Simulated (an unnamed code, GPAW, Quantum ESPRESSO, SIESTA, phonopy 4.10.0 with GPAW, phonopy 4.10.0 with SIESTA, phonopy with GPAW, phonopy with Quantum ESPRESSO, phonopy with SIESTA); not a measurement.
# YS (Fm-3m): frozen phonons in the unit cell, part 2 of 2

Wanted: relaxed cell and Γ modes of YS (Fm-3m), from more than one program.

Quantum ESPRESSO 7.5; DFT LDA, plane waves, GBRV ultrasoft pseudopotentials (first level; the others are named where they enter).

So far, highest optical zone-centre mode (no LO-TO term) (cm⁻¹): step 5 (force constants by phonopy, Quantum ESPRESSO LDA (own cell)) 308.

### Step 8. From forces to phonons, GPAW LDA (own cell)

Level of this step: DFT LDA, scalar-relativistic, plane waves, GPAW PAW setups (phonopy 4.10.0 with GPAW).

Input file phonons.py:

```python
import numpy as np
import phonopy

ph = phonopy.load('phonopy_disp.yaml', produce_fc=False, is_nac=False)
f = np.load('forces.npy')
ph.forces = f - f.mean(axis=1, keepdims=True)
ph.produce_force_constants()
ph.symmetrize_force_constants()
ph.run_qpoints([[0, 0, 0]])
print('THz', np.round(ph.qpoints.frequencies[0], 3))
ph.set_irreps([0, 0, 0], degeneracy_tolerance=0.05)
ph.show_irreps()
```

On the command line:

```
$ python phonons.py
```

The log of the run:

```text
THz [0.    0.    0.    9.218 9.218 9.218]

-------------------------------
  Irreducible representations
-------------------------------
q-point: [0. 0. 0.]
Point group: m-3m
Point group at q-point: m-3m

Original rotation matrices:

     1         2         3         4         5         6
 --------  --------  --------  --------  --------  --------
  1  0  0  -1  0  0   1  1  1  -1 -1 -1   0  1  0   0 -1  0
  0  1  0   0 -1  0   0  0 -1   0  0  1   1  0  0  -1  0  0
  0  0  1   0  0 -1  -1  0  0   1  0  0  -1 -1 -1   1  1  1

     7         8         9        10        11        12
 --------  --------  --------  --------  --------  --------
  0  0 -1   0  0  1  -1 -1 -1   1  1  1   0 -1  0   0  1  0
  1  1  1  -1 -1 -1   0  0  1   0  0 -1  -1  0  0   1  0  0
  0 -1  0   0  1  0   0  1  0   0 -1  0   0  0 -1   0  0  1

    13        14        15        16        17        18
 --------  --------  --------  --------  --------  --------
  0  0  1   0  0 -1  -1  0  0   1  0  0   0  0  1   0  0 -1
 -1 -1 -1   1  1  1   0 -1  0   0  1  0   1  0  0  -1  0  0
  1  0  0  -1  0  0   1  1  1  -1 -1 -1   0  1  0   0 -1  0

    19        20        21        22        23        24
 --------  --------  --------  --------  --------  --------
 -1  0  0   1  0  0  -1 -1 -1   1  1  1   0 -1  0   0  1  0
  1  1  1  -1 -1 -1   0  1  0   0 -1  0   0  0 -1   0  0  1
  0  0 -1   0  0  1   1  0  0  -1  0  0   1  1  1  -1 -1 -1

    25        26        27        28        29        30
 --------  --------  --------  --------  --------  --------
  0  1  0   0 -1  0   0  0 -1   0  0  1   1  0  0  -1  0  0
 -1 -1 -1   1  1  1   0 -1  0   0  1  0   0  0  1   0  0 -1
  0  0  1   0  0 -1  -1  0  0   1  0  0  -1 -1 -1   1  1  1

    31        32        33        34        35        36
 --------  --------  --------  --------  --------  --------
  1  1  1  -1 -1 -1   0  1  0   0 -1  0   0  0 -1   0  0  1
[...]
37        38        39        40        41        42
 --------  --------  --------  --------  --------  --------
[...]
43        44        45        46        47        48
 --------  --------  --------  --------  --------  --------
[...]
Transformation matrix:

 0.000  0.500  0.500
 0.500  0.000  0.500
 0.500  0.500  0.000

Rotation matrices after transformation matrix:

     E         i        C4        S4       C4^2       sgh
 --------  --------  --------  --------  --------  --------
[...]
C4        S4       C4^2       sgh       C2        sgd
 --------  --------  --------  --------  --------  --------
[...]
C4^2       sgh       C2        sgd       C3        S6
 --------  --------  --------  --------  --------  --------
[...]
C2        sgd       C3        S6        C4        S4
 --------  --------  --------  --------  --------  --------
[...]
C3        S6        C2        sgd       C3        S6
 --------  --------  --------  --------  --------  --------
[...]
C4        S4        C3        S6        C4        S4
 --------  --------  --------  --------  --------  --------
[...]
0  1  0   0 -1  0   0  0  1   0  0 -1   0  0  1   0  0 -1
  1  0  0  -1  0  0   1  0  0  -1  0  0   0 -1  0   0  1  0

    C3        S6        C2        sgd       C3        S6
 --------  --------  --------  --------  --------  --------
  0 -1  0   0  1  0  -1  0  0   1  0  0   0 -1  0   0  1  0
  0  0  1   0  0 -1   0  0  1   0  0 -1   0  0 -1   0  0  1
 -1  0  0   1  0  0   0  1  0   0 -1  0   1  0  0  -1  0  0

    C2        sgd       C3        S6        C4        S4
 --------  --------  --------  --------  --------  --------
 -1  0  0   1  0  0   0  1  0   0 -1  0   1  0  0  -1  0  0
  0  0 -1   0  0  1   0  0 -1   0  0  1   0  0 -1   0  0  1
  0 -1  0   0  1  0  -1  0  0   1  0  0   0  1  0   0 -1  0

Character table:

  1 (  -0.000): T1u
    ( 3,   0.0) ( 3, 180.0) ( 1,   0.0) ( 1, 180.0) ( 1, 180.0) ( 1,   0.0)
    ( 1,   0.0) ( 1, 180.0) ( 1, 180.0) ( 1,   0.0) ( 1, 180.0) ( 1,   0.0)
    ( 1, 180.0) ( 1,   0.0) ( 1, 180.0) ( 1,   0.0) ( 0,   0.0) ( 0,   0.0)
    ( 1, 180.0) ( 1,   0.0) ( 0,   0.0) ( 0,   0.0) ( 1,   0.0) ( 1, 180.0)
    ( 0,   0.0) ( 0,   0.0) ( 1, 180.0) ( 1,   0.0) ( 0,   0.0) ( 0,   0.0)
    ( 1,   0.0) ( 1, 180.0) ( 0,   0.0) ( 0,   0.0) ( 1,   0.0) ( 1, 180.0)
    ( 0,   0.0) ( 0,   0.0) ( 1, 180.0) ( 1,   0.0) ( 0,   0.0) ( 0,   0.0)
    ( 1, 180.0) ( 1,   0.0) ( 0,   0.0) ( 0,   0.0) ( 1,   0.0) ( 1, 180.0)

  4 (   9.218): T1u
    ( 3,   0.0) ( 3, 180.0) ( 1,   0.0) ( 1, 180.0) ( 1, 180.0) ( 1,   0.0)
    ( 1,   0.0) ( 1, 180.0) ( 1, 180.0) ( 1,   0.0) ( 1, 180.0) ( 1,   0.0)
    ( 1, 180.0) ( 1,   0.0) ( 1, 180.0) ( 1,   0.0) ( 0,   0.0) ( 0,   0.0)
    ( 1, 180.0) ( 1,   0.0) ( 0,   0.0) ( 0,   0.0) ( 1,   0.0) ( 1, 180.0)
    ( 0,   0.0) ( 0,   0.0) ( 1, 180.0) ( 1,   0.0) ( 0,   0.0) ( 0,   0.0)
    ( 1,   0.0) ( 1, 180.0) ( 0,   0.0) ( 0,   0.0) ( 1,   0.0) ( 1, 180.0)
    ( 0,   0.0) ( 0,   0.0) ( 1, 180.0) ( 1,   0.0) ( 0,   0.0) ( 0,   0.0)
    ( 1, 180.0) ( 1,   0.0) ( 0,   0.0) ( 0,   0.0) ( 1,   0.0) ( 1, 180.0)
```

Worked out from the results:

```
highest optical zone-centre mode (no LO-TO term) : 307.5 cm⁻¹
lowest optical zone-centre mode                  : 307.5 cm⁻¹
```

No LO-TO term; unit eigenvectors of the mass-weighted matrix. The modes at Γ (shares of kinetic energy by element, %):

```tsv
mode	frequency (cm⁻¹)	symmetry	Y %	S %
1	0.0	T1u	73	27
2	0.0	T1u	73	27
3	0.0	T1u	73	27
4	307.5	T1u	27	73
5	307.5	T1u	27	73
6	307.5	T1u	27	73
```

The highest optical mode goes from 307.9 cm⁻¹ in the first level to 307.5 cm⁻¹, in a cell 0.3 % smaller.

### Step 9. Side by side: Quantum ESPRESSO LDA GBRV ultrasoft 40 (own cell) and GPAW LDA 600 (own cell)

Modes are matched by rank at each shared wavevector, so modes of unlike symmetry can be paired where their order differs.

Numbers from this step:

```
root-mean-square difference : 0.42 cm⁻¹
largest difference          : 0.42 cm⁻¹
```

Mode numbers are those of the first run; the acoustic modes at Γ are left out. Frequencies side by side, by row:

```tsv
q (reciprocal lattice)	mode	Quantum ESPRESSO LDA GBRV ultrasoft 40 (own cell) (cm⁻¹)	GPAW LDA 600 (own cell) (cm⁻¹)
0 0 0	4	307.9	307.5
0 0 0	5	307.9	307.5
0 0 0	6	307.9	307.5
```

The largest difference on the solved modes is 0.42 cm⁻¹, 0.14 % of the first level's highest frequency.

### Step 10. The level's own cell, SIESTA LDA DZP

A level has its own equilibrium cell, which is sought here; levels that aren't relaxed below take the first one's cell. Strictly confined atomic orbitals (DZP) keep the basis small; forces then carry an error of the basis and a ripple from the real-space grid.

This step: DFT LDA, numerical atomic orbitals (DZP), PseudoDojo norm-conserving pseudopotentials converted to PSML (SIESTA 5.4.2).

Input file relax.py:

```python
import os
import numpy as np
from ase.io import read, write
from ase.units import Rydberg
from ase.calculators.siesta import Siesta
from ase.calculators.siesta.parameters import Species
from ase.constraints import FixSymmetry
from ase.optimize import BFGS
from ase.filters import FrechetCellFilter

def calculator(label):
    return Siesta(label='siesta', directory=label, command='mpirun -n 4 siesta < PREFIX.fdf > PREFIX.out', xc='PW92', basis_set='DZP',
                  energy_shift=0.005 * Rydberg, mesh_cutoff=800 * Rydberg, spin='non-polarized', pseudo_path=os.path.abspath('pseudo'), symlink_pseudos=True,
                  species=[Species(symbol=e, basis_set='DZP', pseudopotential=e + '.psml') for e in ['Y', 'S']],
                  fdf_arguments={'kgrid.MonkhorstPack': ['14 0 0 0.0', '0 14 0 0.0', '0 0 14 0.0'], 'SCF.DM.Tolerance': 1e-6, 'MaxSCFIterations': 200, 'SCF.MustConverge': True,
                                 'ElectronicTemperature': '0.1 eV', 'SCF.Mixer.Weight': 0.2, 'SCF.Mixer.History': 8, 'Diag.ParallelOverK': True,
                                 'Grid.CellSampling': ['0.5 0.5 0.0', '0.5 0.0 0.5', '0.0 0.5 0.5']})

atoms = read('POSCAR')
atoms.set_constraint(FixSymmetry(atoms, symprec=1e-3))
atoms.calc = calculator('relax')
opt = BFGS(FrechetCellFilter(atoms), trajectory='relax.traj')
if not opt.run(fmax=0.002, steps=80):
    raise RuntimeError('relaxation not converged')
print('cell', atoms.cell.cellpar().round(4), 'volume per atom', round(atoms.get_volume() / len(atoms), 4))
```

Input file POSCAR:

```
Y  S 
 1.0000000000000000
     0.0000000000000000    2.7088661999999988    2.7088661999999988
     2.7088661999999983    0.0000000000000000    2.7088661999999992
     2.7088661999999983    2.7088661999999988    0.0000000000000000
 Y   S  
   1   1
Direct
  0.5000000000000000  0.5000000000000001  0.5000000000000000
  0.0000000000000000  0.0000000000000000  0.0000000000000000
```

On the command line:

```
$ python relax.py
```

The log of the run:

```text
[clock times left out]
Step          Energy          fmax
BFGS:    0    -1416.599339        0.081792
BFGS:    1    -1416.599582        0.057978
BFGS:    2    -1416.599825        0.000323
cell [ 3.8386  3.8386  3.8386 60.     60.     60.    ] volume per atom 19.9976
```

Step by step:

```tsv
step	energy less that of the first step (eV)	volume (Å³)
1	0.0000	39.76
2	-0.0002	39.82
3	-0.0005	40.00
```

```tsv
conventional cell, symmetrised	before	after	change
a (Å)	5.418	5.429	+0.2 %
b (Å)	5.418	5.429	+0.2 %
c (Å)	5.418	5.429	+0.2 %
volume (Å³/atom)	19.88	20.00	+0.6 %
```

The relaxed structure:

```cif
data_structure
_symmetry_space_group_name_H-M 'P 1'
_symmetry_Int_Tables_number 1
_cell_length_a 3.8386
_cell_length_b 3.8386
_cell_length_c 3.8386
_cell_angle_alpha 60.000
_cell_angle_beta 60.000
_cell_angle_gamma 60.000
_cell_volume 40.00
loop_
_atom_site_label
_atom_site_type_symbol
_atom_site_fract_x
_atom_site_fract_y
_atom_site_fract_z
_atom_site_occupancy
Y1 Y 0.50000 0.50000 0.50000 1
S2 S 0.00000 0.00000 0.00000 1
```

Numbers from this step:

- volume per atom: 20.00 Å³

Its volume is 0.6 % above that of the first level.

### Step 11. Forces on displaced atoms, SIESTA LDA DZP (own cell)

Input file forces.py:

```python
import os
import numpy as np
from ase.io import read, write
from ase.units import Rydberg
from ase.calculators.siesta import Siesta
from ase.calculators.siesta.parameters import Species
from glob import glob

def calculator(label):
    return Siesta(label='siesta', directory=label, command='mpirun -n 4 siesta < PREFIX.fdf > PREFIX.out', xc='PW92', basis_set='DZP',
                  energy_shift=0.005 * Rydberg, mesh_cutoff=800 * Rydberg, spin='non-polarized', pseudo_path=os.path.abspath('pseudo'), symlink_pseudos=True,
                  species=[Species(symbol=e, basis_set='DZP', pseudopotential=e + '.psml') for e in ['Y', 'S']],
                  fdf_arguments={'kgrid.MonkhorstPack': ['14 0 0 0.0', '0 14 0 0.0', '0 0 14 0.0'], 'SCF.DM.Tolerance': 1e-6, 'MaxSCFIterations': 200, 'SCF.MustConverge': True,
                                 'ElectronicTemperature': '0.1 eV', 'SCF.Mixer.Weight': 0.2, 'SCF.Mixer.History': 8, 'Diag.ParallelOverK': True,
                                 'Grid.CellSampling': ['0.5 0.5 0.0', '0.5 0.0 0.5', '0.0 0.5 0.5']})

forces = []
for name in sorted(glob('POSCAR-*')):
    atoms = read(name, format='vasp')
    atoms.calc = calculator(name.replace('POSCAR', 'disp'))
    forces.append(atoms.get_forces())
    print(name, 'energy', round(atoms.get_potential_energy(), 6), 'eV  largest force', round(float(abs(forces[-1]).max()), 5), 'eV/A', flush=True)
np.save('forces.npy', np.array(forces))
```

Input file POSCAR:

```
Y  S 
 1.0000000000000000
     0.0000000000000000    2.7143073000000015    2.7143073000000011
     2.7143073000000006    0.0000000000000000    2.7143073000000006
     2.7143073000000006    2.7143073000000015    0.0000000000000000
 Y   S  
   1   1
Direct
  0.5000000000000001  0.5000000000000000  0.4999999999999999
  0.0000000000000000  0.0000000000000000 -0.0000000000000000
```

Input file displace.py:

```python
import phonopy
from phonopy.interface.calculator import read_crystal_structure, write_supercells_with_displacements

cell, info = read_crystal_structure('POSCAR', interface_mode='vasp')
ph = phonopy.Phonopy(cell, supercell_matrix=[1, 1, 1], primitive_matrix='P')
ph.generate_displacements(distance=0.02)
write_supercells_with_displacements('vasp', ph.supercell, ph.supercells_with_displacements)
ph.save('phonopy_disp.yaml')
print(len(ph.supercells_with_displacements), 'displaced supercells of', len(ph.supercell), 'atoms')
```

On the command line:

```
$ python displace.py
$ python forces.py
```

The log of the run:

```text
POSCAR-001 energy -1416.56957 eV  largest force 0.1175 eV/A
POSCAR-002 energy -1416.569566 eV  largest force 0.11746 eV/A
```

Numbers from this step:

- net force left over, by displaced cell: 1.30e-4, 9.00e-5 eV/Å

The largest force component is 0.12 eV/Å.

### Step 12. From forces to phonons, SIESTA LDA DZP (own cell)

phonons.py is that of step 8.

On the command line:

```
$ python phonons.py
```

The log of the run:

```text
THz [-0.    0.    0.    9.28  9.28  9.28]

-------------------------------
  Irreducible representations
-------------------------------
q-point: [0. 0. 0.]
Point group: m-3m
Point group at q-point: m-3m

Original rotation matrices:

     1         2         3         4         5         6
 --------  --------  --------  --------  --------  --------
  1  0  0  -1  0  0   1  1  1  -1 -1 -1   0  1  0   0 -1  0
  0  1  0   0 -1  0   0  0 -1   0  0  1   1  0  0  -1  0  0
  0  0  1   0  0 -1  -1  0  0   1  0  0  -1 -1 -1   1  1  1

     7         8         9        10        11        12
 --------  --------  --------  --------  --------  --------
[...]
13        14        15        16        17        18
 --------  --------  --------  --------  --------  --------
[...]
37        38        39        40        41        42
[...]
43        44        45        46        47        48
[...]
Transformation matrix:

 0.000  0.500  0.500
 0.500  0.000  0.500
 0.500  0.500  0.000

Rotation matrices after transformation matrix:

[...]
C4        S4       C4^2       sgh       C2        sgd
[...]
C4^2       sgh       C2        sgd       C3        S6
[...]
C2        sgd       C3        S6        C4        S4
[...]
C3        S6        C2        sgd       C3        S6
[...]
C4        S4        C3        S6        C4        S4
[...]
C3        S6        C2        sgd       C3        S6
 --------  --------  --------  --------  --------  --------
[...]
C2        sgd       C3        S6        C4        S4
 --------  --------  --------  --------  --------  --------
[...]
0  0 -1   0  0  1   0  0 -1   0  0  1   0  0 -1   0  0  1
  0 -1  0   0  1  0  -1  0  0   1  0  0   0  1  0   0 -1  0

Character table:

  1 (   0.000): T1u
    ( 3,   0.0) ( 3, 180.0) ( 1,   0.0) ( 1, 180.0) ( 1, 180.0) ( 1,   0.0)
    ( 1,   0.0) ( 1, 180.0) ( 1, 180.0) ( 1,   0.0) ( 1, 180.0) ( 1,   0.0)
    ( 1, 180.0) ( 1,   0.0) ( 1, 180.0) ( 1,   0.0) ( 0,   0.0) ( 0,   0.0)
[...]
4 (   9.280): T1u
[...]
( 0,   0.0) ( 0,   0.0) ( 1, 180.0) ( 1,   0.0) ( 0,   0.0) ( 0,   0.0)
    ( 1, 180.0) ( 1,   0.0) ( 0,   0.0) ( 0,   0.0) ( 1,   0.0) ( 1, 180.0)
```

Worked out from the results:

| Quantity | Value |
| --- | --- |
| highest optical zone-centre mode (no LO-TO term) | 309.5 cm⁻¹ |
| lowest optical zone-centre mode | 309.5 cm⁻¹ |

No LO-TO term; unit eigenvectors of the mass-weighted matrix. The modes at Γ (shares of kinetic energy by element, %):

```tsv
mode	frequency (cm⁻¹)	symmetry	Y %	S %
1	0.0	T1u	73	27
2	0.0	T1u	73	27
3	0.0	T1u	73	27
4	309.5	T1u	27	73
5	309.5	T1u	27	73
6	309.5	T1u	27	73
```

The highest optical mode goes from 307.9 cm⁻¹ in the first level to 309.5 cm⁻¹, in a cell 0.6 % larger.

### Step 13. Side by side: Quantum ESPRESSO LDA GBRV ultrasoft 40 (own cell) and SIESTA LDA DZP (own cell)

Modes are paired by rank here, not by symmetry.

Worked out from the results:

| Property | Result |
| --- | --- |
| root-mean-square difference | 1.64 cm⁻¹ |
| largest difference | 1.64 cm⁻¹ |

Mode numbers are those of the first run; the acoustic modes at Γ are left out. Frequencies side by side, by row:

```tsv
q (reciprocal lattice)	mode	Quantum ESPRESSO LDA GBRV ultrasoft 40 (own cell) (cm⁻¹)	SIESTA LDA DZP (own cell) (cm⁻¹)
0 0 0	4	307.9	309.5
0 0 0	5	307.9	309.5
0 0 0	6	307.9	309.5
```

The largest difference on the solved modes is 1.64 cm⁻¹, 0.53 % of the first level's highest frequency.

### Step 14. The ladder

Results are set side by side.

Optical modes at the zone centre, no LO-TO term. Levels:

```tsv
level	volume (Å³/atom)	highest (cm⁻¹)	median (cm⁻¹)	lowest optical (cm⁻¹)	imaginary modes
Quantum ESPRESSO LDA GBRV ultrasoft 40 (own cell)	19.88	307.9	307.9	307.9	0
GPAW LDA 600 (own cell)	19.81	307.5	307.5	307.5	0
SIESTA LDA DZP (own cell)	20	309.5	309.5	309.5	0
```

The highest mode spans 307.5 to 309.5 cm⁻¹ over the rows.

### Step 15. Outcome

* space group after relaxation: Fm-3m
* highest and lowest optical mode, Quantum ESPRESSO LDA GBRV ultrasoft 40 (own cell): 308 and 308 cm⁻¹
* highest and lowest optical mode, GPAW LDA 600 (own cell): 308 and 308 cm⁻¹
* highest and lowest optical mode, SIESTA LDA DZP (own cell): 310 and 310 cm⁻¹
* highest optical zone-centre mode (no LO-TO term) (first level): 307.9 cm⁻¹

With Quantum ESPRESSO LDA the optical modes of YS at the zone centre lie at 308 cm⁻¹, so it is stable at Γ. Each in its own relaxed cell, GPAW LDA 600 misses Quantum ESPRESSO LDA GBRV ultrasoft 40 by 0.14 %, and SIESTA LDA DZP, the farthest, misses it by 0.53 % of its highest frequency (root mean square). GPAW LDA 600 (own cell) and SIESTA LDA DZP (own cell) stand 0.67 % apart by the same measure. Where modes are paired by rank, a crossing of modes can hide larger changes than these shares show. No row of the table has an imaginary mode at the zone centre; other wavevectors were not solved. These are harmonic frequencies at zero temperature: anharmonic shifts and linewidths and thermal expansion are left out. In a metal the frequencies hang on the k mesh and the smearing, most of all near Kohn anomalies. The runs are without spin polarisation, although the cell has an odd electron count or an open d or f shell, so a magnetic state was not tested. The unnamed code's run uses PAW files made for PBE under another functional. The electrons are smeared by 0.1 eV in the forces, which acts like an electron temperature; in a metal or semimetal, modes can move by several per cent with it and with the k mesh.

[Host names and launcher messages were left out of these logs when they were recorded.]

[Logs are printed without paths, hosts, clocks, repeated set-up lines and the standing remarks that a program may print on its own settings, such as how far it seeks lower states.]

[Hosts, paths, dates, database ids (printed as entryN), source tags and the programs' standing remarks are cut or masked in the printed files.]
